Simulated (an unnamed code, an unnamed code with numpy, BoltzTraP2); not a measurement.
## Strain and the band edges of CdTe

Wanted: volume and shear deformation potentials of CdTe, with elastic constants from the same runs.

Calculated with the unnamed code; DFT LDA, scalar-relativistic, plane waves, PAW.

The database entry behind the starting cell differs from later determinations by our own check (an axis about 1.1 % short against later determinations), so it need not match the best structure at ambient conditions.

### Step 1. The starting structure

Symmetry: F-43m, No. 216, cubic system. The conventional cell has a = 6.410 Å, b = 6.410 Å, c = 6.410 Å, α = 90.00°, β = 90.00°, γ = 90.00°. Nearest to Cd lie 4 Te at 2.78 Å. Te has 4 Cd at 2.78 Å nearest. Farther neighbours and most contacts between anions are not listed.

### Step 2. Run at the given cell

The cell keeps its given size, so that the results do not carry the functional's error in volume. Symmetry or small forces leave the ions in place.

File input.yaml:

```yaml
crystal:
  lattice:
    - [0.0, 3.205, 3.205]
    - [3.205, 0.0, 3.205]
    - [3.205, 3.205, 0.0]
  atoms:
    - { symbol: Cd, position: [0.0, 0.0, 0.0] }
    - { symbol: Te, position: [0.75, 0.75, 0.75] }
kpoints:
  mp_grid: { grid: [8, 8, 8] }
hamiltonian:
  xc: lda
scf:
  occupations: { method: gaussian, width: 0.02 }
output:
  forces: true
  stress: true
  eigenvalues: true
  populations: true
  write_density: true
  write_potential: true
  elf: true
  volumetric_format: npy
```

Started as:

```
dft run input.yaml --threads 2 --pin off --max-ram 5120MiB --backend cpu --events-out ev --progress --plain --runs-dir out
```

Numbers of over 12 decimals in the logs are rounded to 6 here.

Output:

```text
Engine: dft, x86_64-unknown-linux-gnu
Pseudopotentials: kind: paw
Pseudopotential: Cd, paw, valence charge 20, recommended cutoff 420 eV (normal), Cd.paw
Pseudopotential: Te, paw, valence charge 16, recommended cutoff 420 eV (normal), Te.paw
Functional definition: SPW92
  exchange = slater_x
  correlation = pw_c
Crystal: 2 atoms, lattice volume = 65.844 Å³
Basis set: ecut = 420 eV, 1243 PW (Γ)
[...]
k-point 1: bands = [... 14 lower, -0.4796, 6.2999, 7.4679, 7.4679, 9.1662, 12.0974, 12.3545, 12.3545]
  k-point 2: bands = [... 14 lower, -0.4793, 4.7339, 7.1543, 7.1543, 9.4829, 12.7061, 12.7061, 12.8883]
  k-point 28: bands = [... 14 lower, 0.1230, 3.1990, 5.1350, 5.2441, 11.8848, 12.1763, 13.0839, 13.7997]
--- Löwdin populations: 2 sites ---
  site symbol       q [e]
     0     Cd     18.8666
     1     Te     16.9036
  spilling = 0.006385 (of n_electrons = 36.000000)
[key lines of the parts left out:]
SCF converged after 6 iterations
Free energy (F): -14945.810887 eV
Fermi energy:    7.923193 eV
P = ⅓ Tr σ = -0.0286 GPa (-0.286 kbar)
```

It took 1 s on 2 threads of AMD EPYC 9R45, shared host; peak memory 0.4 GiB.

This step gave:

```
free energy                         : -14945.8109 eV
pressure                            : -0.02861 GPa
energy per atom                     : -7472.9054 eV
volume per atom                     : 32.92 Å³
VBM k                               : 0, 0, 0
CBM k                               : 0, 0, 0
gap on the ground-state mesh        : 0.6112 eV
direct gap on the ground-state mesh : 0.6112 eV
```

At this level the gap is 0.61 eV on the k-mesh of the self-consistent run, which can miss the band edges.

### Step 3. Effective masses

The curvature is taken from levels at small steps around each extremum, in 13 directions and at two step lengths.

input.yaml, the sections that differ from step 2:

```yaml
scf:
  occupations: { method: gaussian, width: 0.01 }
  n_extra_bands: 8
output:
  eigenvalues: true
  eigenstates:
    kpoints:
      - [0.0, 0.0, 0.0]
      - [0.0, 0.004080733, 0.004080733]
      - [0.004080733, 0.0, 0.004080733]
      - [0.004080733, 0.004080733, 0.0]
      - [0.002885514, 0.002885514, 0.005771028]
      - [-0.002885514, 0.002885514, 0.0]
      - [0.002885514, 0.005771028, 0.002885514]
      - [-0.002885514, 0.0, 0.002885514]
      [... 98 more points cut here ...]
checkpoint:
  read: start.run
  write: ck
  compress: false
  write_wavefunctions: false
  write_every: 100000
# crystal, kpoints, hamiltonian: as in step 2
```

Output:

```text
[...]
Crystal: 2 atoms, lattice volume = 65.844 Å³
Basis set: ecut = 420 eV, 1243 PW (Γ)
Bands: 26, of which v1, the nominal top of the filled ones, is band 18 counted from 1 (17 counted from 0)
Symmetry: 24 space group operations
[...]
k-points: 29 of 512 (time reversal used)
[...]
--- Band table (eV; the first three rows and the last of 29) ---
  k-point 0: bands = [... 14 lower, -0.4786, 7.6172, 7.6172, 7.6172, 8.2284, 12.1318, 12.1318, 12.1318, ... 4 higher]
  k-point 1: bands = [... 14 lower, -0.4798, 6.2999, 7.4679, 7.4679, 9.1662, 12.0974, 12.3545, 12.3545, ... 4 higher]
  k-point 2: bands = [... 14 lower, -0.4795, 4.7339, 7.1543, 7.1543, 9.4829, 12.7061, 12.7061, 12.8883, ... 4 higher]
  k-point 28: bands = [... 14 lower, 0.1228, 3.1990, 5.1350, 5.2441, 11.8848, 12.1763, 13.0839, 13.7997, ... 4 higher]
[key lines of the parts left out:]
SCF converged after 2 iterations
Free energy (F): -14945.810887 eV
Fermi energy:    7.922928 eV
```

Run time: 3.5 s. Hardware: 2 threads; peak memory 0.42 GiB.

Numbers from this step:

```
gap                             : 0.6112 eV
least direct gap at the extrema : 0.6112 eV
```

Principal masses from central differences at 0.008 and 0.03 1/Å; none where several bands meet, where no mass tensor could be fitted or where the gap at the point is too small for a parabola. Band extrema:

| band | point | k1 | k2 | k3 | valleys in the zone | degeneracy | E - E_VBM (eV) | direct gap there (eV) | m1 (m_e) | m2 (m_e) | m3 (m_e) | DOS mass of one valley (m_e) | conductivity mass (m_e) | non-parabolicity (1/eV) |
| --- | --- | --- | --- | --- | --- | --- | --- | --- | --- | --- | --- | --- | --- | --- |
| conduction | Γ | 0 | 0 | 0 | 1 | 1 | 0.6112 | 0.6112 | 0.0501 | 0.0501 | 0.0501 | 0.0501 | 0.0501 | 1.6 |
| valence | Γ | 0 | 0 | 0 | 1 | 3 | 0 | 0.6112 | - | - | - | - | - | - |

The refined gap is 0.611 eV, within a few meV of the value on the ground-state mesh. The valence top is threefold here, which spin–orbit coupling would split.

### Step 4. Strained cell: uniform, +0.5 %

Uniform scaling of the cell gives the volume potentials and the stiffness against it.

The cell differs from the one that the last finished run ended in (a 4.533 → 4.555 Å, b 4.533 → 4.555 Å, c 4.533 → 4.555 Å).

File input.yaml:

```yaml
crystal:
  lattice:
    - [0.0, 3.221025, 3.221025]
    - [3.221025, 0.0, 3.221025]
    - [3.221025, 3.221025, 0.0]
  atoms:
    - { symbol: Cd, position: [0.0, 0.0, 0.0] }
    - { symbol: Te, position: [0.75, 0.75, 0.75] }
kpoints:
  mp_grid: { grid: [6, 6, 6] }
hamiltonian:
  xc: lda
scf:
  occupations: { method: gaussian, width: 0.01 }
  n_extra_bands: 8
output:
  forces: true
  stress: true
  eigenvalues: true
  eigenstates: { kpoints: [[0.0, 0.0, 0.0], [0.0, 0.0, 0.0]] }
  write_potential: true
  volumetric_format: npy
```

Output:

```text
[...]
Crystal: 2 atoms, lattice volume = 66.836 Å³
Basis set: ecut = 420 eV, 1291 PW (Γ)
Bands: 26, of which v1, the nominal top of the filled ones, is band 18 counted from 1 (17 counted from 0)
[... 1 set-up line as in the run before ...]
[...]
k-points: 16 of 216 (time reversal used)
[...]
k-point 0: bands = [... 14 lower, -0.6534, 7.4026, 7.4026, 7.4026, 7.9660, 11.9242, 11.9242, 11.9242, ... 4 higher]
  k-point 1: bands = [... 14 lower, -0.6548, 5.5678, 7.1628, 7.1628, 9.1189, 12.0113, 12.2722, 12.2722, ... 4 higher]
  k-point 2: bands = [... 14 lower, -0.5645, 3.6790, 6.7645, 6.7645, 9.1743, 12.5644, 12.5644, 13.5254, ... 4 higher]
  k-point 15: bands = [... 14 lower, -0.0956, 3.0225, 5.0941, 5.1771, 11.0411, 11.0426, 14.0006, 14.2953, ... 4 higher]
[key lines of the parts left out:]
SCF converged after 6 iterations
Free energy (F): -14945.802039 eV
Fermi energy:    7.684366 eV
P = ⅓ Tr σ = -0.6753 GPa (-6.753 kbar)
```

Wall time 0.72 s (2 threads); peak memory 0.36 GiB; 1.3 s of CPU time.

From the run's Fermi level; bands 1 to 18 are filled. Levels at the listed points:

| k1 | k2 | k3 | band 16 (eV) | band 17 (eV) | band 18 (eV) | band 19 (eV) | band 20 (eV) | band 21 (eV) |
| --- | --- | --- | --- | --- | --- | --- | --- | --- |
| 0 | 0 | 0 | -0.2818 | -0.2818 | -0.2818 | 0.2816 | 4.24 | 4.24 |
| 0 | 0 | 0 | -0.2818 | -0.2818 | -0.2818 | 0.2816 | 4.24 | 4.24 |

The pressure is -0.68 GPa.

The run ends at a pressure of -0.68 GPa.

### Step 5. Strained cell: uniform, -0.5 %

The same strain reversed: the difference of the two runs gives the linear term.

The cell differs from the one that the last finished run ended in (a 4.555 → 4.510 Å, b 4.555 → 4.510 Å, c 4.555 → 4.510 Å).

Edit input.yaml of step 4 so:

```diff
@@ -2,5 +2,5 @@
   lattice:
-    - [0.0, 3.221025, 3.221025]
-    - [3.221025, 0.0, 3.221025]
-    - [3.221025, 3.221025, 0.0]
+    - [0.0, 3.188975, 3.188975]
+    - [3.188975, 0.0, 3.188975]
+    - [3.188975, 3.188975, 0.0]
   atoms:
```

Output:

```text
[...]
Crystal: 2 atoms, lattice volume = 64.861 Å³
Basis set: ecut = 420 eV, 1243 PW (Γ)
Bands: 26, of which v1, the nominal top of the filled ones, is band 18 counted from 1 (17 counted from 0)
[... 1 set-up line as in the run before ...]
[...]
k-points: 16 of 216 (time reversal used)
[...]
k-point 0: bands = [... 14 lower, -0.3034, 7.8446, 7.8446, 7.8446, 8.4990, 12.3448, 12.3448, 12.3448, ... 4 higher]
  k-point 1: bands = [... 14 lower, -0.3051, 5.9713, 7.5893, 7.5893, 9.6303, 12.4695, 12.7071, 12.7071, ... 4 higher]
  k-point 2: bands = [... 14 lower, -0.2177, 3.9978, 7.1684, 7.1684, 9.6515, 13.0017, 13.0017, 14.0466, ... 4 higher]
  k-point 15: bands = [... 14 lower, 0.2985, 3.3149, 5.4156, 5.4909, 11.4575, 11.5319, 14.5047, 14.7877, ... 4 higher]
[key lines of the parts left out:]
SCF converged after 6 iterations
Free energy (F): -14945.802052 eV
Fermi energy:    8.171872 eV
P = ⅓ Tr σ = 0.7108 GPa (7.108 kbar)
```

The job ended after 0.75 s (2 threads; peak memory 0.39 GiB; 1.4 s of CPU time).

From the run's Fermi level; bands 1 to 18 are filled. Levels at the listed points:

| k1 | k2 | k3 | band 16 (eV) | band 17 (eV) | band 18 (eV) | band 19 (eV) | band 20 (eV) | band 21 (eV) |
| --- | --- | --- | --- | --- | --- | --- | --- | --- |
| 0 | 0 | 0 | -0.3273 | -0.3273 | -0.3273 | 0.3271 | 4.173 | 4.173 |
| 0 | 0 | 0 | -0.3273 | -0.3273 | -0.3273 | 0.3271 | 4.173 | 4.173 |

The pressure is 0.71 GPa.

The run ends at a pressure of 0.71 GPa.

### Step 6. Strained cell: along z, +0.5 %

A stretch along z lowers the symmetry: it can split degenerate edges and shift valleys on the z axis against those on x and y.

The cell differs from the one that the last finished run ended in (a 4.510 → 4.544 Å, b 4.510 → 4.544 Å, c 4.510 → 4.533 Å).

Edit input.yaml of step 5 so:

```diff
@@ -2,5 +2,5 @@
   lattice:
-    - [0.0, 3.188975, 3.188975]
-    - [3.188975, 0.0, 3.188975]
-    - [3.188975, 3.188975, 0.0]
+    - [0.0, 3.205, 3.221025]
+    - [3.205, 0.0, 3.221025]
+    - [3.205, 3.205, 0.0]
   atoms:
```

Output:

```text
[...]
Crystal: 2 atoms, lattice volume = 66.173 Å³
Basis set: ecut = 420 eV, 1259 PW (Γ)
Bands: 26, of which v1, the nominal top of the filled ones, is band 18 counted from 1 (17 counted from 0)
Symmetry: 8 space group operations
[...]
k-points: 30 of 216 (time reversal used)
[...]
k-point 0: bands = [... 14 lower, -0.5372, 7.5362, 7.5535, 7.5535, 8.1412, 12.0623, 12.0623, 12.0638, ... 4 higher]
  k-point 1: bands = [... 14 lower, -0.5388, 5.7004, 7.2951, 7.3107, 9.2873, 12.1611, 12.4141, 12.4175, ... 4 higher]
  k-point 2: bands = [... 14 lower, -0.4498, 3.7838, 6.8861, 6.9084, 9.3312, 12.6963, 12.7203, 13.6977, ... 4 higher]
  k-point 29: bands = [... 14 lower, -0.0420, 3.0149, 5.5821, 5.5821, 9.9551, 10.1256, 16.2807, 16.6890, ... 4 higher]
[key lines of the parts left out:]
SCF converged after 6 iterations
Free energy (F): -14945.803868 eV
Fermi energy:    7.847410 eV
P = ⅓ Tr σ = -0.2368 GPa (-2.368 kbar)
```

The job ended after 1.2 s (2 threads; peak memory 0.42 GiB; 2.3 s of CPU time).

From the run's Fermi level; bands 1 to 18 are filled. Levels at the listed points:

| k1 | k2 | k3 | band 16 (eV) | band 17 (eV) | band 18 (eV) | band 19 (eV) | band 20 (eV) | band 21 (eV) |
| --- | --- | --- | --- | --- | --- | --- | --- | --- |
| 0 | 0 | 0 | -0.3112 | -0.2939 | -0.2939 | 0.2938 | 4.215 | 4.215 |
| 0 | 0 | 0 | -0.3112 | -0.2939 | -0.2939 | 0.2938 | 4.215 | 4.215 |

The run ends at a pressure of -0.24 GPa.

### Step 7. Strained cell: along z, -0.5 %

The same strain reversed: the difference of the two runs gives the linear term.

The cell differs from the one that the last finished run ended in (a 4.544 → 4.521 Å, b 4.544 → 4.521 Å, γ 59.8 → 60.2°).

Edit input.yaml of step 6 so:

```diff
@@ -2,4 +2,4 @@
   lattice:
-    - [0.0, 3.205, 3.221025]
-    - [3.205, 0.0, 3.221025]
+    - [0.0, 3.205, 3.188975]
+    - [3.205, 0.0, 3.188975]
     - [3.205, 3.205, 0.0]
```

Output:

```text
[...]
Crystal: 2 atoms, lattice volume = 65.514 Å³
Basis set: ecut = 420 eV, 1243 PW (Γ)
Bands: 26, of which v1, the nominal top of the filled ones, is band 18 counted from 1 (17 counted from 0)
[... 1 set-up line as in the run before ...]
[...]
k-points: 30 of 216 (time reversal used)
[...]
k-point 0: bands = [... 14 lower, -0.4204, 7.6893, 7.6893, 7.7065, 8.3189, 12.2021, 12.2034, 12.2034, ... 4 higher]
  k-point 1: bands = [... 14 lower, -0.4222, 5.8349, 7.4373, 7.4529, 9.4577, 12.3138, 12.5582, 12.5634, ... 4 higher]
  k-point 2: bands = [... 14 lower, -0.3342, 3.8900, 7.0206, 7.0431, 9.4903, 12.8420, 12.8662, 13.8715, ... 4 higher]
  k-point 29: bands = [... 14 lower, 0.0983, 3.1463, 5.6635, 5.6635, 10.0535, 10.2175, 16.5340, 16.8882, ... 4 higher]
[key lines of the parts left out:]
SCF converged after 6 iterations
Free energy (F): -14945.803899 eV
Fermi energy:    8.012709 eV
P = ⅓ Tr σ = 0.2248 GPa (2.248 kbar)
```

Run time: 1.1 s. Hardware: 2 threads; peak memory 0.42 GiB; 2.1 s of CPU time.

From the run's Fermi level; bands 1 to 18 are filled. Levels at the listed points:

| k1 | k2 | k3 | band 16 (eV) | band 17 (eV) | band 18 (eV) | band 19 (eV) | band 20 (eV) | band 21 (eV) |
| --- | --- | --- | --- | --- | --- | --- | --- | --- |
| 0 | 0 | 0 | -0.3234 | -0.3234 | -0.3062 | 0.3062 | 4.189 | 4.191 |
| 0 | 0 | 0 | -0.3234 | -0.3234 | -0.3062 | 0.3062 | 4.189 | 4.191 |

The run ends at a pressure of 0.22 GPa.

### Step 8. Strained cell: shear along [111], +0.5 %

A shear along [111] gives the trigonal potential and C44. The ions follow it, since the sublattices can shift against each other.

The cell differs from the one that the last finished run ended in (a 4.521 → 4.555 Å, b 4.521 → 4.555 Å, c 4.533 → 4.555 Å, α 59.9 → 59.3°, β 59.9 → 59.3°, γ 60.2 → 59.3°).

input.yaml, the sections that differ from step 7:

```yaml
crystal:
  lattice:
    - [0.03205, 3.221025, 3.221025]
    - [3.221025, 0.03205, 3.221025]
    - [3.221025, 3.221025, 0.03205]
  atoms:
    - { symbol: Cd, position: [0.0, 0.0, 0.0] }
    - { symbol: Te, position: [0.75, 0.75, 0.75] }
relax:
  adjacent_minimum: "off"
  f_tol: 0.002
  max_steps: 30
# kpoints, hamiltonian, scf, output: as in step 7
```

Output:

```text
[...]
k-point 31: bands = [... 14 lower, -0.1358, 2.9012, 6.8351, 6.8351, 9.4023, 12.8112, 12.8112, 14.5167, ... 4 higher]
--- Relaxed structure (4 steps of the walk, 4 accepted, 0 SCFs on fresh bases) ---
  F+E_penalty+E_count = -14945.80284947 eV   max|allowed force component| = 2.596e-4 eV/Å
  atoms:
    - { symbol: Cd, position: [-0.00101127, -0.00101127, -0.00101127] }
    - { symbol: Te, position: [0.751011, 0.751011, 0.751011] }
[key lines of the parts left out:]
SCF converged after 2 iterations
Free energy (F): -14945.802849 eV
Fermi energy:    7.939354 eV
P = ⅓ Tr σ = -0.0102 GPa (-0.102 kbar)
```

The job ended after 3.5 s (2 threads; peak memory 0.44 GiB; 6.8 s of CPU time).

From the run's Fermi level; bands 1 to 18 are filled. Levels at the listed points:

| k1 | k2 | k3 | band 16 (eV) | band 17 (eV) | band 18 (eV) | band 19 (eV) | band 20 (eV) | band 21 (eV) |
| --- | --- | --- | --- | --- | --- | --- | --- | --- |
| 0 | 0 | 0 | -0.3747 | -0.2896 | -0.2896 | 0.2895 | 4.107 | 4.242 |
| 0 | 0 | 0 | -0.3747 | -0.2896 | -0.2896 | 0.2895 | 4.107 | 4.242 |

The relaxation ends 0.6 meV an atom lower, with a largest force component of 2.6e-4 eV/Å.

### Step 9. Strained cell: shear along [111], -0.5 %

The opposite sign, so that central differences cancel the even orders.

The cell differs from the one that the last finished run ended in (a 4.555 → 4.510 Å, b 4.555 → 4.510 Å, c 4.555 → 4.510 Å, α 59.3 → 60.7°, β 59.3 → 60.7°, γ 59.3 → 60.7°).

Edit input.yaml of step 8 so:

```diff
@@ -2,5 +2,5 @@
   lattice:
-    - [0.03205, 3.221025, 3.221025]
-    - [3.221025, 0.03205, 3.221025]
-    - [3.221025, 3.221025, 0.03205]
+    - [-0.03205, 3.188975, 3.188975]
+    - [3.188975, -0.03205, 3.188975]
+    - [3.188975, 3.188975, -0.03205]
   atoms:
```

Output:

```text
[...]
Crystal: 2 atoms, lattice volume = 65.839 Å³
Basis set: ecut = 420 eV, 1267 PW (Γ)
Bands: 26, of which v1, the nominal top of the filled ones, is band 18 counted from 1 (17 counted from 0)
Symmetry: 6 space group operations
[...]
k-points: 32 of 216 (time reversal used)
[...]
k-point 31: bands = [... 14 lower, -0.0930, 2.9709, 6.7431, 6.7431, 9.1889, 12.6752, 12.6752, 14.4463, ... 4 higher]
--- Relaxed structure (4 steps of the walk, 4 accepted, 0 SCFs on fresh bases) ---
  F+E_penalty+E_count = -14945.80286483 eV   max|allowed force component| = 5.360e-4 eV/Å
  atoms:
    - { symbol: Cd, position: [0.00105261, 0.00105261, 0.00105261] }
    - { symbol: Te, position: [0.748947, 0.748947, 0.748947] }
[key lines of the parts left out:]
SCF converged after 2 iterations
Free energy (F): -14945.802865 eV
Fermi energy:    7.950975 eV
P = ⅓ Tr σ = -0.0103 GPa (-0.103 kbar)
```

It took 3.3 s on 2 threads; peak memory 0.44 GiB.

From the run's Fermi level; bands 1 to 18 are filled. Levels at the listed points:

| k1 | k2 | k3 | band 16 (eV) | band 17 (eV) | band 18 (eV) | band 19 (eV) | band 20 (eV) | band 21 (eV) |
| --- | --- | --- | --- | --- | --- | --- | --- | --- |
| 0 | 0 | 0 | -0.3554 | -0.3554 | -0.2784 | 0.2784 | 4.137 | 4.137 |
| 0 | 0 | 0 | -0.3554 | -0.3554 | -0.2784 | 0.2784 | 4.137 | 4.137 |

The relaxation ends 0.7 meV an atom lower, with a largest force component of 5.4e-4 eV/Å.

### Step 10. Deformation potentials

Levels of different cells share no zero. Differences between bands need none; single edges are taken against the potential at the nuclei and a deep semicore band.

This step: DFT LDA, scalar-relativistic, plane waves, PAW (unnamed code with numpy post-processing).

This step gave:

```yaml
bulk_modulus: 46.2 GPa
conduction_volume_potential: -5.802 eV, from the deepest semicore band
valence_volume_potential: -2.766 eV, from the deepest semicore band
c11: 58.5 GPa
c12: 40 GPa
c44: 21.4 GPa
shear_deformation_potential_b: -1.152 eV (Bir-Pikus, valence band at Γ)
shear_deformation_potential_d: -3.121 eV (Bir-Pikus, valence band at Γ)
volume_deformation_potential_of_the_gap: -3.036 eV, dE_gap/dlnV
pressure_coefficient_of_the_gap: 65.7 meV/GPa
```

Central differences at +-0.005; hydro per unit volume strain; trig: xy = yz = xz; mean over a degenerate set; potential at the nuclei: smooth potential under a Gaussian of 0.2 Å, mean over atoms; neither reference gives absolute potentials. Deformation, by row:

| strain | band | point | kx (Å⁻¹) | ky (Å⁻¹) | kz (Å⁻¹) | dE/d(strain), from the electrostatic potential at the nuclei (eV) | the same from the deepest semicore band (eV) | lowest branch less the mean (eV) | highest branch less the mean (eV) |
| --- | --- | --- | --- | --- | --- | --- | --- | --- | --- |
| hydro | conduction | Γ | 0 | 0 | 0 | -5.674 | -5.802 | - | - |
| hydro | valence | Γ | 0 | 0 | 0 | -2.638 | -2.766 | 0 | 0 |
| zz | conduction | Γ | 0 | 0 | 0 | -5.668 | -5.801 | - | - |
| zz | valence | Γ | 0 | 0 | 0 | -2.632 | -2.765 | -2.304 | 1.152 |
| trig | conduction | Γ | 0 | 0 | 0 | -0.054 | -0.052 | - | - |
| trig | valence | Γ | 0 | 0 | 0 | 0.016 | 0.018 | -10.81 | 5.406 |

One per cent more volume, by uniform scaling, moves the gap of 0.61 eV by -30 meV.

### Step 11. Summary of results

```json
{
  "bulk modulus": "46.2 GPa",
  "conduction volume potential": "-5.802 eV, from the deepest semicore band",
  "valence volume potential": "-2.766 eV, from the deepest semicore band",
  "C11": "58.5 GPa",
  "C12": "40 GPa",
  "C44": "21.4 GPa",
  "shear deformation potential b": "-1.152 eV (Bir-Pikus, valence band at Γ)",
  "shear deformation potential d": "-3.121 eV (Bir-Pikus, valence band at Γ)",
  "volume deformation potential of the gap": "-3.036 eV, dE_gap/dlnV",
  "pressure coefficient of the gap": "65.7 meV/GPa"
}
```

What this shows: The gap changes by -3.04 eV per unit of uniform volume strain, and by 66 meV per GPa of hydrostatic pressure. Uniform shrinking of the cell opens the gap. Differences between bands need no reference. Shifts of a single edge depend on the reference, and neither one used here is absolute. Spin–orbit coupling is left out, which can shift and split bands of the heavier elements.

[Launcher and loader lines and one remark on files are left out of these logs.]

[Logs are printed without paths, hosts, clocks, repeated set-up lines and the standing remarks that a program may print on its own settings, such as how far it seeks lower states.]

[Hosts, paths, dates, database ids (printed as entryN), source tags and the programs' standing remarks are cut or masked in the printed files.]
